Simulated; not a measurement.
# B_i (6-fold void) in B (R-3m), charge 0, part 2 of 2

Wanted: the geometry of B_i (6-fold void) at charge 0 in B (R-3m), and the states that it brings. We take a cell of 96 host atoms with 1 B put in.

Plane-wave PAW DFT, PBEsol; relaxation and single points of a defect supercell.

So far. Step 2 (Relaxation, PBEsol): Among the atoms that came to bonding distance: B10–B97 1.63 Å (from 2.12); B11–B97 1.61 Å (from 2.12); B12–B97 1.69 Å (from 2.12).

## 3. Single point on the relaxed structure

Level of this step: plane-wave PAW DFT, PBEsol; single point of a neutral defect supercell on the structure relaxed with PBEsol; PAW set soft_1.

The relaxed structure is kept and the sampling changed to a 2×2×2 shifted mesh. This run also reports how far each state near the gap is spread, and the spin density at the nuclei.

The sampling is now a 2×2×2 shifted mesh.

Input file q0_M1.point/input.yaml:

```yaml
crystal:
  checkpoint: "../q0_M1.relax.run"
  host: checkpoint
basis:
  ecutwfc: 420
  xc_grid: 2
hamiltonian:
  xc: pbesol
  pseudopotentials: { kind: paw, paw: { folder: soft_1 }, xc_functional: pbe }
kpoints:
  mp_grid: { grid: [2, 2, 2], shift: [0.5, 0.5, 0.5] }
magnetization:
  spin_polarized: true
  initial_magnetization: 1
  spin_locking: { lock_magnetization: hard }
scf:
  occupations: { method: fermi_dirac, width: 0.01 }
  max_iter: 100
output:
  forces: true
  eigenvalues: true
  charged_corrections:
    epsilon: [10.4, 10.4, 7.74]
    static_epsilon: [10.58, 10.58, 7.78]
    defect_position: [0.25, 0.25, 0.25]
  eigenstates: { localisation: true }
  populations: true
  efg: {}
  band_densities: [{ bands: [v1, v1] }, { bands: [c1, c1] }]
  write_density: true
  write_potential: true
  volumetric_format: npy
checkpoint:
  read: "../q0_M1.relax.run"
  write: "../q0_M1.point.run"
  compress: false
  write_wavefunctions: false
  write_every: 100000
```

Launch:

```console
> dft run input.yaml --threads 4 --pin off --max-ram 7536MiB --backend cpu --events-out ev --progress --plain --runs-dir out
```

Numbers of over 12 decimals in the logs are rounded to 6 here.

The log of the run:

```text
[...]
crystal.checkpoint: the structure is that of <dir>, a `relax` run, at its step 23: its result, under pbesol at a charge of 0 e; 97 atoms read, 0 with a starting moment; crystal.structure_sha256 for this input is
[...]
Crystal: 97 atoms, lattice volume = 686.379 Å³
Basis set: ecut = 420 eV, 13449 PW (Γ), exchange–correlation on 144×144×144 points (8 copies of the dense FFT grid, shifted against one another)
Bands: 243, of which v1, the nominal top of the filled ones, is band 146 counted from 1 (145 counted from 0)
Symmetry: 1 space group operations
[...]
k-points: 4 of 8 (time reversal used)
[...]
Stability of the state it starts from, as read at its close in the collinear treatment: not read negative (Ritz values of 1 − χ₀K, real part plus size of imaginary part, from 1.1 to 2.1, by its mixing steps under no symmetry); [...]
Starting moments: Σ|m| = 1 μB on 97 of 97 sites; this step starts from the density that it was given
[...]
iter 1 solved again at ethr=3.08e-5 eV; its pass at ethr=3.10e-3 eV (dr2=8.97e-2 eV) is discarded
[...]
SCF iter   8: F=-14803.954194 eV  HF=-14803.954194 eV  |F-HF|=3.09e-10  |Δ(HF+E_count)|=   4.12e-9  Δρ=3.15e-7 (↑3.08e-7 ↓3.15e-7)  dr2=5.17e-9  dr2_m=6.57e-11  M=1.000 μB ∫|m|=1.082 μB  ethr=2.53e-11  ⟨swp⟩=7.0  Hψ=8493  notcnv=0
SCF 1 converged in 8 iterations: F = -14803.954194 eV  dr2 = 5.17e-9
[...]
SCF converged after 8 iterations
[...]
Magnetization: 1.0000 μB (146.0000 up, 145.0000 down)
Absolute magnetization: 1.0832 μB (∫|ρ↑−ρ↓|, with the PAW one-centre terms)
[...]
Per-site moments (μB) at R_I (Å): [(0.00499736, 0.687368), (0.00452849, 0.688334), (0.00340416, 0.687875), [... 94 left out ...]
Free energy (F): -14803.954194 eV
[...]
Internal energy: -14803.954194 eV  (E = F + TS)
E sigma→0 (E₀):  -14803.954194 eV
Fermi energy:    10.003529 (↑ 10.067972, ↓ 9.673873) eV
[...]
--- Forces (eV/Å), atoms counted from 1 ---
  atom   1  B     -0.14215985     0.07995757    -0.09351147
  atom   2  B     -0.03913971    -0.15921039    -0.09311440
  [... 4 atoms left out ...]
  atom   7  B      0.16992843    -0.10314603     0.03123940
  atom   8  B      0.00182797     0.18377832     0.00786991
  atom   9  B     -0.14134305    -0.09099709     0.02377189
  atom  10  B      0.07191976     0.07398674     0.13442554
  atom  11  B     -0.06011319     0.02918594     0.05986657
  atom  12  B     -0.06574104    -0.03890157     0.04930939
  atom  13  B     -0.22810139     0.02382206    -0.04524253
  [... 35 atoms left out ...]
  atom  49  B     -0.11682408     0.20210618    -0.03852620
  [... 3 atoms left out ...]
  atom  53  B      0.11659501    -0.11492632     0.03581277
  [... 43 atoms left out ...]
  atom  97  B      0.12621934    -0.21113387    -0.29947809
  max |Σ_I F_I| component: 8.93e-6 eV/Å
--- PAW observables at the nuclei: V_zz in 10²¹ V/m², potentials from the cell's mean, atoms counted from 1 ---
  [... 12 lines on atoms farther from the defect left out ...]
  atom   7  B  V_zz =    +1.016263   η = 0.3351   by run symmetry: allowed
            electrostatic potential = -324.426371 V   contact ρ = 481.482308 e/Å³   contact ρ_s (e/Å³): all electrons -0.005255, valence -0.006978
  atom   8  B  V_zz =    +0.669850   η = 0.5369   by run symmetry: allowed
[...]
atom   9  B  V_zz =    +0.663361   η = 0.5023   by run symmetry: allowed
[...]
atom  10  B  V_zz =    -0.895062   η = 0.8255   by run symmetry: allowed
[...]
atom  11  B  V_zz =    -1.481236   η = 0.0129   by run symmetry: allowed
[...]
atom  12  B  V_zz =    -0.608011   η = 0.8245   by run symmetry: allowed
[...]
atom  13  B  V_zz =    -1.552934   η = 0.6572   by run symmetry: allowed
[...]
atom  49  B  V_zz =    -1.573855   η = 0.6102   by run symmetry: allowed
[...]
atom  53  B  V_zz =    -1.108009   η = 0.3755   by run symmetry: allowed
[...]
atom  97  B  V_zz =    -2.945505   η = 0.9299   by run symmetry: allowed
[...]
--- Band table (eV; the first three rows and the last of 8) ---
[...]
[... further k-points left out ...]
--- Löwdin populations: 97 sites ---
  site symbol       q [e]    m [muB]
     0      B      3.0363     0.0121
     1      B      3.0341     0.0100
  [... 4 atoms left out ...]
     6      B      2.8964    -0.0005
     7      B      2.9506     0.0102
     8      B      2.9556     0.0128
     9      B      2.9765    -0.0038
    10      B      3.0804    -0.0034
    11      B      2.9665    -0.0086
    12      B      3.0009    -0.0015
  [... 35 atoms left out ...]
    48      B      2.9964    -0.0002
  [... 3 atoms left out ...]
    52      B      3.0155     0.0040
  [... 43 atoms left out ...]
    96      B      2.9251     0.6378
  spilling = 0.006252 (of n_electrons = 291.000000)
--- Band densities, each state counted as filled ---
  window                                       electrons  max residual (eV)  cut levels
  bands: [v1, v1]                    1.000000 + 1.000000             3.7e-4           0
  bands: [c1, c1]                    1.000000 + 1.000000             3.2e-4           0
```

Wall time 2.6 min (4 threads of Arm Neoverse V1, shared host); peak memory 3.8 GiB.

Under PBEsol at a 2×2×2 shifted mesh the largest force component on this structure is 0.30 eV/Å, so it isn't at rest in these settings.

States next to the filling edge at the first k-point, on the run's own zero (eigenstates.tsv). The participation number counts the atoms that a state is spread over, of 97; bands count from 0.

```csv
spin,band,energy (eV),occupation,participation,largest share on,share
down,139,8.334,1.00,42.6,B73,0.05
down,140,8.376,1.00,39.0,B30,0.06
down,141,8.390,1.00,41.4,B28,0.04
down,142,8.734,1.00,23.0,B97,0.11
down,143,8.848,1.00,54.9,B11,0.04
down,144,9.129,1.00,53.5,B35,0.03
down,145,10.219,0.00,22.7,B97,0.19
down,146,10.539,0.00,44.4,B97,0.07
down,147,10.785,0.00,87.6,B84,0.02
down,148,10.875,0.00,71.3,B69,0.03
down,149,10.889,0.00,77.9,B36,0.03
up,140,8.362,1.00,44.8,B30,0.04
up,141,8.379,1.00,46.4,B28,0.04
up,142,8.650,1.00,22.5,B97,0.11
up,143,8.827,1.00,57.1,B12,0.03
up,144,9.121,1.00,52.3,B35,0.03
up,145,9.516,1.00,8.0,B97,0.34
up,146,10.477,0.00,37.7,B97,0.09
up,147,10.772,0.00,87.3,B84,0.02
up,148,10.852,0.00,68.5,B69,0.03
up,149,10.874,0.00,79.9,B7,0.03
up,150,10.995,0.00,79.3,B45,0.03
```

Under PBEsol at the first k-point of a 2×2×2 shifted mesh, the highest filled state is spin up, spread over 8 of 97 atoms, and the lowest empty one, 0.70 eV above it, is spin down, spread over 23 of 97 atoms.

Löwdin populations of the atoms near the centre, and their excess over far atoms of the same element, which can also hold differences between inequivalent host sites (the log counts sites from 0):

```csv
atom,distance from the centre (Å),electrons,excess
B97,0.79,2.925,-0.059
B7,2.11,2.896,-0.088
B11,2.13,3.080,0.096
B8,2.13,2.951,-0.034
B9,2.13,2.956,-0.029
B12,2.19,2.967,-0.018
B10,2.26,2.976,-0.008
B13,2.41,3.001,0.017
```

The largest moments in the atoms' spheres: B97 0.19, B9 0.01, B8 0.01, B70 0.01, B6 0.01, B4 0.01 μB.

Isotropic hyperfine couplings from the contact spin densities (Fermi contact term with core polarisation, no dipolar part), the largest:

```csv
atom,isotope,distance from the centre (Å),contact spin density (e/Å³),A (MHz)
B97,11B,0.79,2.27,481.9
B9,11B,2.13,0.0805,17.1
B8,11B,2.13,0.0799,17.0
B10,11B,2.26,0.0790,16.8
B53,11B,2.49,0.0768,16.3
B49,11B,2.47,0.0540,11.5
B17,11B,2.52,0.0517,11.0
B27,11B,2.72,0.0473,10.0
B26,11B,2.73,0.0441,9.4
B11,11B,2.13,0.0356,7.6
```

Spin density in the ac plane at fractional y = 0.250, through the centre, with atoms of B within 0.45 Å of it.

Ten even steps from '0' (0.00 e/Å³) to '9' (0.34 e/Å³), each cell a mean:
```
0000000000000000000000000000
0000000000000000000000000000
0000000000000000000000000000
0000000000000000000000000000
0000000000000000000000000000
0000000000000000000000000000
0000000000000000000000000000
0000000000000000000000000000
0000000000000000000000000000
0000000000000000000000000000
0000000000000000000000000000
0000000000000000000000000000
0000000000000000000000000000
0000000000000000000000000000
0000000011000000000000000000
0000132111000000000000000000
0000137620000000000000000000
0000025972000000000000000000
0000002464100000000000000000
0000000122100000000000000000
0000000000000000000000000000
0000000000000000000000000000
0000000000000000000000000000
0000000000000000000000000000
```
Columns run along a (10.1 Å), rows up along c (10.1 Å). Atoms in or near the plane, at fractional coordinates: B at (0.27, 0.29).

Electrostatic potential energy in the ac plane at fractional y = 0.250, through the centre, with atoms of B within 0.45 Å of it. With pseudopotentials it is smooth inside the atoms' cores, unlike the true potential.

Ten even steps from '_' (-15 eV) to '@' (13 eV), each cell a mean:
```
==**##%%%%%%%%%%####%%##==::++####%%%%%%%%####%%%%##--..
++##%%@@@@@@%%##**==++####++**##%%@@@@%%%%##**==++##**==
##%%@@@@@@@@@@%%**..__--##%%%%%%@@@@@@@@@@%%++____--####
%%@@@@@@@@@@@@@@%%==..::**%%%%@@@@@@@@@@@@@@##--____++%%
%%%%@@@@@@@@@@@@@@%%**++**%%%%%%%%@@@@@@@@@@@@##++--++##
%%%%%%%%@@@@@@@@@@@@%%####%%%%%%%%%%@@@@@@@@@@@@%%######
%%%%####%%@@@@@@@@@@@@%%%%%%%%##**##%%@@@@@@@@@@@@%%%%%%
%%%%**==**%%@@@@@@@@@@@@@@%%%%**--::++%%@@@@@@@@@@@@%%%%
%%%%**..__==%%@@@@@@@@@@@@%%%%##--____==%%@@@@@@@@@@@@%%
##%%##==..::**%%@@@@@@@@%%##**##**::__--**%%@@@@@@@@@@%%
++++**##**++**%%%%@@@@%%##++--==####****##%%%%@@@@%%%%##
++::==##%%%%%%%%@@@@%%##++++--::++%%%%%%%%%%%%%%%%##**++
==++++##%%@@@@@@@@@@%%##==--++****%%%%%%%%%%%%%%%%##++::
==**##%%%%%%%%%%%%%%%%%%##++**##%%@@@@@@%%##**++++####==
####%%@@%%##++++**####%%%%%%%%%%@@@@@@@@@@%%**::__--####
%%%%@@@@%%**____..++####%%@@@@@@@@@@@@@@@@@@%%==____++%%
%%%%@@@@@@%%::____..**%%%%@@@@@@@@@@@@@@@@@@@@%%**==++##
%%%%%%%%@@@@##::____++%%%%@@%%%%%%%%@@@@@@@@@@@@%%####%%
%%######%%@@@@%%**++##%%@@@@%%##****%%@@@@@@@@@@@@%%%%%%
%%##==--++%%@@@@@@%%%%@@@@@@%%**::..++%%@@@@@@@@@@@@@@%%
%%%%++____++%%@@@@@@@@@@%%%%%%##--__..**%%@@@@@@@@@@@@%%
**####==::==##%%@@@@@@@@%%****####==--++##%%@@@@@@@@%%##
--==**####**##%%%%@@%%%%##++--==##%%######%%%%@@%%%%##**
==--++%%%%%%%%%%%%%%%%**========**%%%%%%%%%%%%%%%%##====
```
Columns run along a (10.1 Å; values clipped at the 3rd and 97th percentile), rows up along c (10.1 Å). Atoms in or near the plane, at fractional coordinates: B at (0.27, 0.29).

Valence density in the ac plane at fractional y = 0.250, through the centre, with atoms of B within 0.45 Å of it. It is the smooth field of the valence electrons, not physical close to the nuclei.

Ten even steps from '_' (0.0 e/Å³) to '@' (1.0 e/Å³), each cell a mean:
```
@@##==::....::::--------++##%%**--::..::::----------++##
++==--........--======----====--::......::--============
--::....____..::==++++==----::::..______..::==****++==--
::....________..::==++++--::::....________..--++****==--
::....__________..::====--::::....__________..::==++==--
::::::..____________..::::::::::::..__________..::------
::::--::::____________..::::::------::..__________..::::
::::--====::..__________..::::--++++==::..__________....
::::--++++==::..______....::::--==****==::..________....
------==++++--::..__....::------==++++++--::..____....::
++==----------::......--++****====--====--::......::--==
%%##++--::::::::....::--**@@@@##==--::::::::::::::::==##
@@%%++--::..........::--++##%%##==::::::::::::::::--==**
++++==--::::::::::::::::--==++==--........::--====----==
----::::::::==++++++--::::::::::....____..::==++++==----
::........::==**@@%%++--::........________..::==**++==--
::........::==++##@@**--::........__________..::==++==--
::::::......::==++**++--::..::::::..____________::----::
::::----::....::------::....::--==--::____________..::::
::--======::................::--++++==::..__________....
::--==++++==::..____....::::::--==++++==::..______....::
------======--::......::--====----======--....__....::--
**++----------::....::--**####++--------::::......::==**
@@##==--::::::::::::::--**@@@@**--::::::::::::::::--**@@
```
Columns run along a (10.1 Å), rows up along c (10.1 Å). Atoms in or near the plane, at fractional coordinates: B at (0.27, 0.29).

From the caveats of place-levels on the PBEsol run of this state at a 2×2×2 shifted mesh, each cut to its opening words:

- charge 0 (1 μB): its sublattices stand up to 0.0140 Å off the host's, which by the two runs' forces adds about -0.07 eV to its energy against the host's, and moves the band [...]
- charge 0 (1 μB): its displacements don't fall off away from the defect: farther atoms stand 0.051 Å off the host's places

## 4. Summary of results

```yaml
charge: 0
total_moment: 1.00 μB, locked in the input
energy_gained_in_the_first_finished_relaxation_of_this_state_as_set_up: 4.26 eV, from the start as set up
largest_displacement_from_the_places_given_at_the_start: 0.80 Å
neighbours_of_b97: B 1.61, B 1.63, B 1.69, B 2.18, B 2.48, B 2.58, B 2.62 Å
highest_filled_state_at_the_first_k_point: spin up, spread over 8 of 97 atoms
lowest_empty_state_at_the_first_k_point: 0.70 eV above it, spin down, spread over 23 of 97 atoms
```

At charge 0 the cell relaxes by 4.26 eV from its start (a figure that depends in part on that start) in its first finished relaxation; after the last one (PBEsol) atoms stand up to 0.80 Å from the places given at the start; at the first k-point the highest filled state is spread over 8 of 97 atoms and the lowest empty one lies 0.70 eV above it. place-levels (PBEsol) holds charge 0 at 1 μB. The energy fell by 4.264 eV from the randomly displaced start; against the sites as typed, B97 ends farthest off, by 0.80 Å, once the mean shift is taken out. B97 ends 0.79 Å from where it was put, so the defect's name tells the start alone. What this leaves open: PBEsol makes the gap too small and tends to spread out bound carriers; force components of up to 0.30 eV/Å remain in a run at the final settings.

[Logs are printed without paths, hosts, clocks, repeated set-up lines and the standing remarks that a program may print on its own settings, such as how far it seeks lower states.]

[Hosts, paths, dates, database ids (printed as entryN), source tags and the programs' standing remarks are cut or masked in the printed files.]

[A defect's name tells the site on which it was built; relaxed atoms can leave that site.]

[For some hosts the program warned that the k-mesh of the response run may be too coarse for force constants and the static dielectric constant; such warnings are not shown here.]
